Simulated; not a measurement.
# Direct or indirect: AgI (F-43m)

Space group F-43m (No. 216). a = 6.473 Å, b = 6.473 Å, c = 6.473 Å, α = 90.00°, β = 90.00°, γ = 90.00°
```csv
atom,site,symmetry,x,y,z
I,4c,-43m,0.2500,0.2500,0.2500
Ag,4a,-43m,0.0000,0.0000,0.0000
```

Method: PBE, independent particles, without spin-orbit coupling, line width 0.15 eV (Gaussian). The band structure gives a fundamental gap of 1.34 eV. The spectrum of vertical transitions near the edge:

| E (eV) | Im ε, E ∥ xyz |
| --- | --- |
| 0.84 | 0.00 |
| 0.96 | 0.00 |
| 1.08 | 0.00 |
| 1.20 | 0.04 |
| 1.32 | 0.21 |
| 1.44 | 0.52 |
| 1.56 | 0.78 |
| 1.68 | 0.93 |
| 1.80 | 1.02 |
| 1.92 | 1.09 |
| 2.04 | 1.16 |
| 2.16 | 1.21 |
| 2.28 | 1.27 |
| 2.40 | 1.34 |
| 2.52 | 1.41 |
| 2.64 | 1.50 |

**Question.** Is the gap direct or indirect, and about where do vertical transitions set in?

**Answer.** Direct: the band path has its least direct gap at the fundamental one, 1.34 eV, and the curves rise from there. Lines are broadened by 0.15 eV, which spreads the edge.

Wall times of the underlying runs (PBE, AgI, 2 atoms, k-mesh 6×6×6, cutoff 420 eV), all on 4 threads of Arm Neoverse V2, shared host:

| run | dense mesh | wall time |
| --- | --- | --- |
| SCF and bands | – | 1.5 s |
| SCF and optical response | 10×10×10 | 12 s |

[Logs are printed without paths, hosts, clocks, repeated set-up lines and the standing remarks that a program may print on its own settings, such as how far it seeks lower states.]
